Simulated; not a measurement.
SiO2 (Stishovite), computed twice by G0W0.

The structure is tetragonal, space group P4_2/mnm (No. 136). Conventional cell: a = 4.177 Å, b = 4.177 Å, c = 2.665 Å, α = 90.00°, β = 90.00°, γ = 90.00°. Nearest to Si lie 6 O at 1.76 to 1.81 Å. Nearest to O lie 3 Si at 1.76 to 1.81 Å. Farther neighbours and most contacts between anions are not listed.

```yaml
crystal:
  lattice:
    - [4.17730, 0.00000, 0.00000]
    - [0.00000, 4.17730, 0.00000]
    - [0.00000, 0.00000, 2.66520]
  atoms:
    - { symbol: Si, position: [0.00000, 0.00000, 0.00000] }
    - { symbol: Si, position: [0.50000, 0.50000, 0.50000] }
    - { symbol: O, position: [0.30590, 0.30590, 0.00000] }
    - { symbol: O, position: [0.19410, 0.80590, 0.50000] }
    - { symbol: O, position: [0.69410, 0.69410, 0.00000] }
    - { symbol: O, position: [0.80590, 0.19410, 0.50000] }
```

The cell and positions come from the Crystallography Open Database and are kept as given unless a step says otherwise.

The first (start PBE, 4×4×6 mesh, 105 empty bands, screening to 100 eV, PAW set soft_1 files; 1 × NVIDIA H100 80GB HBM3 (shared by 6 runs) with 2 threads of AMD EPYC 7R13 (Zen 3), shared host) gave, on its mesh: starting gap 5.64 eV, G0W0 gap 8.35 eV, RPA ε∞ (mean) 3.32, 13 s.

The second gave: starting gap 5.64 eV, G0W0 gap 8.35 eV, RPA ε∞ (mean) 3.31, 1.7 min.

**Question.** What was changed in the input? Choose among start, files, mesh, bands and cutoff, frequency model or another key.

Changed: mesh from 4×4×6 to 6×6×10. The starting gap stayed, which rules out the functional and points to the GW step. Other changes could give like numbers; this is the one that was made.

Limits: not at the basis limit; coarse k mesh.

[Paths, hosts, dates, memory and timing lines, banners, echoed tables and standing remarks are left out of the program output.]

[Logs are printed without paths, hosts, clocks, repeated set-up lines and the standing remarks that a program may print on its own settings, such as how far it seeks lower states.]

[Runs of the session that timed out or met a known fault of the program may be left out.]

[Cells called generated may have been cut or substituted from an entry of the Crystallography Open Database or the Materials Project.]

[Hosts, paths, dates, database ids (printed as entryN), source tags and the programs' standing remarks are cut or masked in the printed files.]
